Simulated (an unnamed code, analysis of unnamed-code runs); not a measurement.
## How often does Ga try the jump in AlGaN2 (P3m1)?

Aim: the prefactor of a hop in AlGaN2 (P3m1) (V_Ga hop (3.1 Å), charge −3) from the modes of the moving atom at the start and at the top of a path found beforehand. Model: a cell of 72 host atoms with 1 Ga taken out.

Main program and level: unnamed code; plane-wave PAW DFT, PBEsol; finite-difference force constants of the moving atom alone.

## (1) The structure

The cell holds 71 atoms: 18 Al, 17 Ga and 36 N. Cell: a = 9.440 Å, b = 9.440 Å, c = 10.193 Å, α = 90.0°, β = 90.0°, γ = 120.0°. It derives from AlGaN2 (space group P3m1). Nearest the centre at fractional (0.722, 0.444, 0.749): N63 at 1.20 Å, Ga61 at 1.51 Å, N24 at 2.50 Å, N62 at 2.52 Å, N71 at 2.59 Å, Al56 at 2.65 Å, Ga30 at 2.66 Å, N38 at 2.66 Å. The cell carries charge −3.

As a file:

```xyz
71
Lattice="9.4401 0.0000 0.0000 -4.7200 8.1753 0.0000 0.0000 0.0000 10.1926" Properties=species:S:1:pos:R:3 pbc="T T T"
Al    0.0048   -0.0027    5.1141
Ga    1.5670    0.9121    2.5313
N     1.5809    0.8941    0.5879
N    -0.0050    0.0024    3.2054
Al    0.0093   -0.0056   10.1486
Ga    1.5884    0.9739    7.6467
N     1.5757    0.9038    5.6642
N     0.0168   -0.0106    8.2645
Al   -1.5726    2.7294    5.1142
Ga   -0.0038    3.6312    2.5314
N    -0.0053    3.6415    0.5884
N    -1.5759    2.7223    3.2054
Al   -1.5706    2.7328   10.1495
Ga    0.0600    3.6176    7.6469
N    -0.0016    3.6348    5.6654
N    -1.5740    2.7456    8.2644
Al   -3.1564    5.4443    5.1082
Ga   -1.5770    6.3603    2.5341
N    -1.5703    6.3567    0.5764
N    -3.1474    5.4523    3.2038
Al   -3.1506    5.4457   10.1788
Ga   -1.5779    6.3605    7.6357
N    -1.5723    6.3581    5.6670
N    -3.1418    5.4526    8.2900
Al    3.1470    0.0113    5.1085
Ga    4.7218    0.9119    2.5316
N     4.7215    0.8931    0.5884
N     3.1445   -0.0011    3.2043
Al    3.1483    0.0054   10.1788
Ga    4.7035    0.9730    7.6476
N     4.7235    0.9023    5.6658
N     3.1459   -0.0064    8.2900
Al    1.6119    2.7485    5.1275
Ga    3.1441    3.6347    2.6047
N     3.1520    3.6301    0.6384
N     1.5398    2.7100    3.1931
Al    1.5955    2.7383   10.1481
N     3.1497    3.6322    5.4780
N     1.4790    2.6751    8.3503
Al    0.0077    5.4459    5.1090
Ga    1.5727    6.3628    2.5313
N     1.5634    6.3587    0.5881
N    -0.0068    5.4537    3.2050
Al    0.0049    5.4471   10.1780
Ga    1.6164    6.3138    7.6470
N     1.5718    6.3597    5.6653
N    -0.0121    5.4565    8.2889
Al    6.2900   -0.0026    5.1141
Ga    7.8649    0.9092    2.5278
N     7.8710    0.9056    0.5642
N     6.2943    0.0035    3.2053
Al    6.2875   -0.0064   10.1496
Ga    7.8668    0.9076    7.6560
N     7.8698    0.9067    5.6735
N     6.2739   -0.0103    8.2645
Al    4.6826    2.7469    5.1286
Ga    6.2914    3.6295    2.5312
N     6.3074    3.6395    0.5881
N     4.7469    2.7096    3.1943
Al    4.7012    2.7355   10.1476
Ga    6.2290    3.6144    7.6475
N     6.3006    3.6336    5.6661
N     4.8020    2.6773    8.3471
Al    3.1459    5.4056    5.1273
Ga    4.7130    6.3615    2.5309
N     4.7359    6.3590    0.5874
N     3.1423    5.4864    3.1926
Al    3.1461    5.4239   10.1478
Ga    4.6706    6.3117    7.6467
N     4.7255    6.3591    5.6639
N     3.1424    5.5558    8.3497
```

The cell's shortest repeat is 9.4 Å.

## (2) Vibrations of the moving atom at the start point

Harmonic transition-state theory takes the prefactor from the modes at the minimum and at the top. Only the moving atom is displaced, by 0.02 Å, which takes six displaced runs and a reference; the host's atoms are held.

File qm3.start.modes/input.yaml:

```yaml
crystal:
  lattice:
    - [9.44005648, 0.0, 0.0]
    - [-4.72002824, 8.17532872, 0.0]
    - [0.0, 0.0, 10.19263602]
  atoms:
    - { symbol: Al, position: [0.00034688, -0.00033346, 0.50174625] }
    - { symbol: Ga, position: [0.2217819, 0.11156997, 0.24834646] }
    - { symbol: "N", position: [0.22214898, 0.10936897, 0.05767429] }
    - { symbol: "N", position: [-0.00038545, 0.00029233, 0.31447758] }
    - { symbol: Al, position: [0.00064193, -0.00068596, 0.99567592] }
    - { symbol: Ga, position: [0.22782528, 0.11913134, 0.75022226] }
    - { symbol: "N", position: [0.22219738, 0.11055436, 0.55571546] }
    - { symbol: "N", position: [0.00113896, -0.00129047, 0.81082675] }
    - { symbol: Al, position: [0.0003394, 0.33386166, 0.5017563] }
    - { symbol: Ga, position: [0.22168689, 0.44417042, 0.24835871] }
    - { symbol: "N", position: [0.22215349, 0.44542985, 0.05772405] }
    - { symbol: "N", position: [-0.00044321, 0.33298381, 0.3144845] }
    - { symbol: Al, position: [0.00075961, 0.33427388, 0.99576649] }
    - { symbol: Ga, position: [0.22760886, 0.44250064, 0.75024074] }
    - { symbol: "N", position: [0.22213465, 0.44460806, 0.55582923] }
    - { symbol: "N", position: [0.00118167, 0.33584184, 0.81082005] }
    - { symbol: Al, position: [-0.00139182, 0.66593757, 0.50116255] }
    - { symbol: Ga, position: [0.22193808, 0.77799128, 0.24861779] }
    - { symbol: "N", position: [0.22242654, 0.77754773, 0.0565469] }
    - { symbol: "N", position: [5.139e-05, 0.66691834, 0.31432557] }
    - { symbol: Al, position: [-0.00069051, 0.66611454, 0.99864704] }
    - { symbol: Ga, position: [0.22185875, 0.77801562, 0.74913465] }
    - { symbol: "N", position: [0.22230204, 0.77771216, 0.55599282] }
    - { symbol: "N", position: [0.00066827, 0.66696175, 0.81333638] }
    - { symbol: Al, position: [0.33405088, 0.0013776, 0.50119338] }
    - { symbol: Ga, position: [0.55596002, 0.11154128, 0.24837712] }
    - { symbol: "N", position: [0.55477413, 0.10923775, 0.05772769] }
    - { symbol: "N", position: [0.33302899, -0.00013828, 0.31437172] }
    - { symbol: Al, position: [0.33383445, 0.000655, 0.99864168] }
    - { symbol: Ga, position: [0.5577537, 0.11901362, 0.75030512] }
    - { symbol: "N", position: [0.55555195, 0.11036718, 0.5558736] }
    - { symbol: "N", position: [0.33285576, -0.00078597, 0.81333246] }
    - { symbol: Al, position: [0.33884623, 0.33619329, 0.5030633] }
    - { symbol: Ga, position: [0.55535868, 0.44459564, 0.25555087] }
    - { symbol: "N", position: [0.55590867, 0.44403144, 0.06263065] }
    - { symbol: "N", position: [0.32886074, 0.3314907, 0.3132709] }
    - { symbol: Al, position: [0.33648901, 0.33494401, 0.99563368] }
    - { symbol: "N", position: [0.55580215, 0.44429229, 0.53745021] }
    - { symbol: "N", position: [0.32027381, 0.32721093, 0.81924921] }
    - { symbol: Al, position: [0.33388123, 0.66613864, 0.50124893] }
    - { symbol: Ga, position: [0.55574295, 0.77829094, 0.24834653] }
    - { symbol: "N", position: [0.55451619, 0.7777965, 0.05770054] }
    - { symbol: "N", position: [0.33282332, 0.66709358, 0.31444514] }
    - { symbol: Al, position: [0.33365743, 0.66628281, 0.99856481] }
    - { symbol: Ga, position: [0.5573779, 0.77229891, 0.75024673] }
    - { symbol: "N", position: [0.55545253, 0.77790796, 0.55582177] }
    - { symbol: "N", position: [0.33243697, 0.66743994, 0.81322248] }
    - { symbol: Al, position: [0.66614958, -0.00031227, 0.50174872] }
    - { symbol: Ga, position: [0.88874101, 0.11120713, 0.24800707] }
    - { symbol: "N", position: [0.88916857, 0.11077199, 0.05535453] }
    - { symbol: "N", position: [0.66697796, 0.00043146, 0.31447193] }
    - { symbol: Al, position: [0.66565602, -0.00078456, 0.99577925] }
    - { symbol: Ga, position: [0.8888513, 0.11101195, 0.7511309] }
    - { symbol: "N", position: [0.88911672, 0.11090942, 0.55662373] }
    - { symbol: "N", position: [0.66397579, -0.00125986, 0.81082977] }
    - { symbol: Al, position: [0.66402882, 0.33599543, 0.50316249] }
    - { symbol: Ga, position: [0.88843608, 0.44395782, 0.24833883] }
    - { symbol: "N", position: [0.89074243, 0.44517895, 0.0576945] }
    - { symbol: "N", position: [0.66856865, 0.33143855, 0.31339297] }
    - { symbol: Al, position: [0.66531512, 0.33460929, 0.99558307] }
    - { symbol: Ga, position: [0.88090271, 0.4421091, 0.75029516] }
    - { symbol: "N", position: [0.88966143, 0.44445905, 0.5559026] }
    - { symbol: "N", position: [0.67242324, 0.32748286, 0.81892986] }
    - { symbol: Al, position: [0.66385488, 0.66121176, 0.50303877] }
    - { symbol: Ga, position: [0.88831574, 0.77812797, 0.24831101] }
    - { symbol: "N", position: [0.89059433, 0.77782345, 0.05763459] }
    - { symbol: "N", position: [0.66840701, 0.67108688, 0.3132232] }
    - { symbol: Al, position: [0.66498881, 0.66344547, 0.99559908] }
    - { symbol: Ga, position: [0.88078079, 0.77203976, 0.75022131] }
    - { symbol: "N", position: [0.8895034, 0.777844, 0.55568278] }
    - { symbol: "N", position: [0.67266904, 0.67958139, 0.81918791] }
  symmetry: { detect: false }
total_charge: -3
basis:
  ecutwfc: 420
  xc_grid: 2
hamiltonian:
  xc: pbesol
kpoints:
  mp_grid: { grid: [1, 1, 1], shift: [0.25, 0.25, 0.25] }
scf:
  occupations: { method: fixed }
  max_iter: 150
phonons:
  supercell: [1, 1, 1]
  displaced_sites: [60]
  amplitude: 0.02
```

Command:

```console
$ dft run input.yaml --threads 4 --pin off --max-ram 14131MiB --backend cpu --events-out ev --progress --plain --runs-dir out
```

Numbers of over 12 decimals in the logs are rounded to 6 here.

Output:

```text
[... repeated set-up lines and file paths are left out, and long positions are rounded to six places ...]
Engine: dft, aarch64-unknown-linux-gnu
Pseudopotentials: kind: paw
Pseudopotential: Al, paw, valence charge 3, recommended cutoff 420 eV (normal), Al.paw
Pseudopotential: Ga, paw, valence charge 13, recommended cutoff 420 eV (normal), Ga.paw
Pseudopotential: N, paw, valence charge 5, recommended cutoff 420 eV (normal), N.paw
Functional definition: PBEsol
  exchange = pbesol_x
  correlation = pbesol_c
Crystal: 71 atoms, lattice volume = 786.622 Å³
Basis set: ecut = 420 eV, 15335 PW (Γ), exchange–correlation on 128×128×144 points (8 copies of the dense FFT grid, shifted against one another)
Bands: 300, of which v1, the nominal top of the filled ones, is band 229 counted from 1 (228 counted from 0)
Symmetry: 1 space group operations
k-points: 1
Non-local potential: Al, projectors of the file, l = 0: 2, l = 1: 2, l = 2: 1
Non-local potential: Ga, projectors of the file, l = 0: 2, l = 1: 2, l = 2: 3, l = 3: 1
Non-local potential: N, projectors of the file, l = 0: 2, l = 1: 2, l = 2: 1
PAW form: soft (Blöchl's): semilocal exchange-correlation on the pseudo side does not see the compensation charge
PAW frozen core: Al, regenerated for the run's functional, and the local potential with it (the file was generated under x = pbe(κ = 0.804, μ = 0.219515), c = pbe(β = 0.066725))
PAW frozen core: Ga, regenerated for the run's functional, and the local potential with it (the file was generated under x = pbe(κ = 0.804, μ = 0.219515), c = pbe(β = 0.066725))
PAW frozen core: N, regenerated for the run's functional, and the local potential with it (the file was generated under x = pbe(κ = 0.804, μ = 0.219515), c = pbe(β = 0.066725))
PAW one-centre angular grid: Al, 110 points (default); XC on 64 Gauss nodes
PAW one-centre angular grid: Ga, 590 points (default); XC on 64 Gauss nodes
PAW one-centre angular grid: N, 110 points (default); XC on 64 Gauss nodes
Initial density: superposition of atomic densities (neutral atoms scaled as one to the charged cell's electrons: chi_scale 0, normalization atom), corrected by the library's trained network
Initial wavefunctions: pseudopotential atomic-orbital guess
Functional: x = pbesol(κ = 0.804, μ = 0.123457), c = pbesol(β = 0.046)
SCF iter   1: F=—  HF=-86744.129445 eV  |F-HF|=—  |Δ(HF+E_count)|=         —  Δρ=3.02e-2  dr2=6.16e0  ethr=1.77e-3  ⟨swp⟩=5.0  Hψ=1080  notcnv=0  defer=64
preconditioner: auto → Resta (q_TF=auto, 2.493 Å⁻¹)  ε∞=4.6  [insulator: Δε(μ)=3.616 eV  Ē_g=14.969 eV  n_scr=212 (ndim 8)  ℏωp=28.3 eV  f_vac=0.002  ε∞_Penn≈4.6]
SCF iter   2: F=—  HF=-86742.209199 eV  |F-HF|=—  |Δ(HF+E_count)|=    1.92e0  Δρ=7.89e-3  dr2=6.08e-1  ethr=1.35e-3  ⟨swp⟩=2.0  Hψ=542  notcnv=0  defer=68
SCF iter   3: F=—  HF=-86741.946726 eV  |F-HF|=—  |Δ(HF+E_count)|=   2.62e-1  Δρ=3.95e-3  dr2=1.83e-1  ethr=1.33e-4  ⟨swp⟩=2.0  Hψ=453  notcnv=0  defer=69
SCF iter   4: F=—  HF=-86741.898767 eV  |F-HF|=—  |Δ(HF+E_count)|=   4.80e-2  Δρ=1.35e-3  dr2=1.76e-2  ethr=4.00e-5  ⟨swp⟩=2.0  Hψ=458  notcnv=0  defer=69
SCF iter   5: F=—  HF=-86741.900380 eV  |F-HF|=—  |Δ(HF+E_count)|=   1.61e-3  Δρ=6.87e-4  dr2=3.31e-3  ethr=3.84e-6  ⟨swp⟩=2.0  Hψ=572  notcnv=0  defer=69
SCF iter   6: F=—  HF=-86741.900289 eV  |F-HF|=—  |Δ(HF+E_count)|=   9.09e-5  Δρ=1.65e-4  dr2=2.91e-4  ethr=7.22e-7  ⟨swp⟩=2.0  Hψ=460  notcnv=0  defer=69
SCF iter   7: F=—  HF=-86741.900301 eV  |F-HF|=—  |Δ(HF+E_count)|=   1.21e-5  Δρ=1.03e-4  dr2=8.56e-5  ethr=6.36e-8  ⟨swp⟩=2.0  Hψ=457  notcnv=0  defer=67
SCF iter   8: F=—  HF=-86741.899437 eV  |F-HF|=—  |Δ(HF+E_count)|=   8.64e-4  Δρ=2.22e-5  dr2=6.73e-6  ethr=1.87e-8  ⟨swp⟩=2.0  Hψ=434  notcnv=0  defer=67
SCF iter   9: F=—  HF=-86741.900146 eV  |F-HF|=—  |Δ(HF+E_count)|=   7.09e-4  Δρ=1.44e-5  dr2=1.78e-6  ethr=1.47e-9  ⟨swp⟩=2.0  Hψ=457  notcnv=0  defer=67
SCF iter  10: F=—  HF=-86741.900146 eV  |F-HF|=—  |Δ(HF+E_count)|=   2.01e-7  Δρ=3.71e-6  dr2=1.47e-7  ethr=3.89e-10  ⟨swp⟩=2.0  Hψ=456  notcnv=0  defer=67
[...]
SCF 1 converged in 13 iterations: F = -86741.900146 eV  dr2 = 2.40e-10
  greatest PAW one-centre occupation: 0.996 electrons in one spin orbital (limit 2), on the Ga atom at site 68 (counted from 0), in its partial waves of l = 2
Initial density: handed on by an earlier stage of this run
Initial wavefunctions: those handed on with the density
[...]
SCF 2 converged in 10 iterations: F = -86741.896015 eV  dr2 = 5.81e-11
[...]
SCF 3 converged in 7 iterations: F = -86741.896231 eV  dr2 = 5.28e-11
[...]
SCF 4 converged in 10 iterations: F = -86741.895992 eV  dr2 = 3.97e-11
[...]
SCF 5 converged in 7 iterations: F = -86741.896227 eV  dr2 = 4.86e-11
[...]
SCF iter   9: F=—  HF=-86741.896787 eV  |F-HF|=—  |Δ(HF+E_count)|=  4.22e-10  Δρ=1.41e-7  dr2=1.68e-10  ethr=1.00e-12  ⟨swp⟩=2.0  Hψ=433  notcnv=0  defer=67
SCF iter  10: F=-86741.896787 eV  HF=-86741.896787 eV  |F-HF|=5.82e-11  |Δ(HF+E_count)|=  4.37e-11  Δρ=6.09e-8  dr2=3.00e-11  ethr=1.00e-12  ⟨swp⟩=4.0  Hψ=962  notcnv=0
SCF 6 converged in 10 iterations: F = -86741.896787 eV  dr2 = 3.00e-11
iter 1 solved again at ethr=1.79e-9 eV; its pass at ethr=3.10e-3 eV (dr2=8.20e-6 eV) is discarded
SCF iter   1: F=—  HF=-86741.897399 eV  |F-HF|=—  |Δ(HF+E_count)|=         —  Δρ=7.02e-5  dr2=9.61e-6  ethr=1.79e-9  ⟨swp⟩=3.0  Hψ=988  notcnv=0  defer=67
SCF iter   2: F=—  HF=-86741.896520 eV  |F-HF|=—  |Δ(HF+E_count)|=   8.80e-4  Δρ=3.02e-5  dr2=1.31e-6  ethr=1.79e-9  ⟨swp⟩=2.0  Hψ=462  notcnv=0  defer=67
SCF iter   3: F=—  HF=-86741.896520 eV  |F-HF|=—  |Δ(HF+E_count)|=   7.93e-8  Δρ=1.03e-5  dr2=2.16e-7  ethr=2.86e-10  ⟨swp⟩=2.0  Hψ=456  notcnv=0  defer=67
SCF iter   4: F=—  HF=-86741.896520 eV  |F-HF|=—  |Δ(HF+E_count)|=   9.34e-9  Δρ=1.61e-6  dr2=7.21e-9  ethr=4.71e-11  ⟨swp⟩=2.0  Hψ=450  notcnv=0  defer=67
SCF iter   5: F=—  HF=-86741.896520 eV  |F-HF|=—  |Δ(HF+E_count)|=   1.56e-8  Δρ=6.34e-7  dr2=2.47e-9  ethr=1.57e-12  ⟨swp⟩=2.0  Hψ=459  notcnv=0  defer=67
SCF iter   6: F=—  HF=-86741.896520 eV  |F-HF|=—  |Δ(HF+E_count)|=  3.20e-10  Δρ=2.21e-7  dr2=3.24e-10  ethr=1.00e-12  ⟨swp⟩=2.0  Hψ=450  notcnv=0  defer=67
SCF iter   7: F=-86741.896520 eV  HF=-86741.896520 eV  |F-HF|=7.28e-11  |Δ(HF+E_count)|=  4.37e-11  Δρ=8.03e-8  dr2=3.46e-11  ethr=1.00e-12  ⟨swp⟩=4.0  Hψ=959  notcnv=0
SCF 7 converged in 7 iterations: F = -86741.896520 eV  dr2 = 3.46e-11
SCF converged after 13 iterations
Free energy (F): -86741.900146 eV
Harris-Foulkes:  -86741.900146 eV  (|F-HF|=4.37e-11)
Internal energy: -86741.900146 eV  (E = F + TS)
E sigma→0 (E₀):  -86741.900146 eV
Fermi energy:    9.270811 eV
--- Per-component energies (eV) ---
  E_band       = -121.312815
  E_kinetic    = 7215.719884
  E_local      = -44999.598524  (includes V_loc(G=0)·N_el)
  E_nonlocal   = 9140.166758
  E_hartree    = 20354.697137
  E_xc         = -4071.091732
  E_vxc        = -4322.609038  (∫ρ·V_xc dr)
  E_paw        = -45811.683236  (= ΣΔE_a)
  E_vpaw       = -7864.389668  (= ΣTr[D̂ρ^β])
  E_aug_tail   = 0.002361  (compensation charges beyond the density's cutoff)
  E_ewald      = -28586.139478
  E_core_change = 16.026683  (= ΣΔE_core)
  E_smearing   = -0.000000  (= −TS)
  E_closure    = 0.000000  (closes the sum)
  E_deformation_potential = -51.699387  (in the stress; not in F)
  Σ components = -86741.900146   (vs F -86741.900146, Δ=0.00e0)
--- Forces (eV/Å), atoms counted from 1 ---
  atom   1  Al     0.00163445     0.00029799     0.00228171
  atom   2  Ga    -0.00119350    -0.00218479    -0.00248885
  [... 21 atoms left out ...]
  atom  24  N      0.00078517     0.00400401     0.00065665
  [... 5 atoms left out ...]
  atom  30  Ga    -0.00107634     0.00479396     0.00087741
  [... 7 atoms left out ...]
  atom  38  N      0.00289042    -0.00341662     0.00473461
  [... 17 atoms left out ...]
  atom  56  Al     0.00013440    -0.00027704     0.00018142
  [... 3 atoms left out ...]
  atom  60  Al     0.00202517    -0.00085638     0.00883606
  atom  61  Ga    -0.00542412    -0.00291453     0.00298278
  atom  62  N      0.00132845    -0.00396789    -0.00334197
  atom  63  N      0.00195034    -0.00105785    -0.00501172
  [... 5 atoms left out ...]
  atom  69  Ga    -0.00353358    -0.00082076    -0.00048687
  [... 1 atom left out ...]
  atom  71  N     -0.00250640     0.00244860    -0.00496343
  max |Σ_I F_I| component: 9.26e-6 eV/Å
--- Band table (eV) ---
  k-point 0: bands = ["-7.4600", "-7.2603", "-7.1783", "-7.0415", [... 292 left out ...] "17.3288", "17.3566", "17.4009", "17.4503"]
--- Phonons: 6 displaced members + reference (amplitude 0.02 Å, Σ member SCF iterations 51) ---
  symmetry images taken by strict's conditions (phonons.symmetry_images: auto; settled by no image being taken that strict refuses)
  force constants formed among 1 of 71 sites (Ga 60); the other 70 at rest. The modes move the named sites alone.
  the frequencies, the zero-point energy and the sums are of the block with the acoustic sum rule laid on its rows. Row sums over every site: 1.5e-4 eV/Å² at the most
  transpose residual: 3.4e-3 eV/Å²
  largest component of a force at the reference: 5.4e-3 eV/Å on a named site, 1.7e-2 eV/Å on a site at rest
  frequencies among the named sites at Γ of the cell (cm⁻¹): 247.41 258.84 311.68
  unstable modes among the named sites: 0
  frequencies as built, with no sum rule (cm⁻¹): 247.41 258.84 311.68
  zero-point energy: 0.050705 eV/cell   skipped modes (ω ≤ 0): 0
  not written: the harmonic force-constant file, the file of eigenvectors (these modes' are written with the force constants), the density of states and the dispersion, which are of every site
```

Wall time 99 s (4 threads of Arm Neoverse V2, shared host); peak memory 1.5 GiB.

Numbers from this step:

```yaml
free_energy: -86741.9001 eV
frequencies_of_moving_atom: 247.4, 258.8, 311.7 cm⁻¹ (negative: imaginary)
```

The three modes are 247, 259 and 312 cm⁻¹: all real, a minimum for this atom with the others held.

(Part 1 of 2 ends here.)

[Logs are printed without paths, hosts, clocks, repeated set-up lines and the standing remarks that a program may print on its own settings, such as how far it seeks lower states.]

[Hosts, paths, dates, database ids (printed as entryN), source tags and the programs' standing remarks are cut or masked in the printed files.]
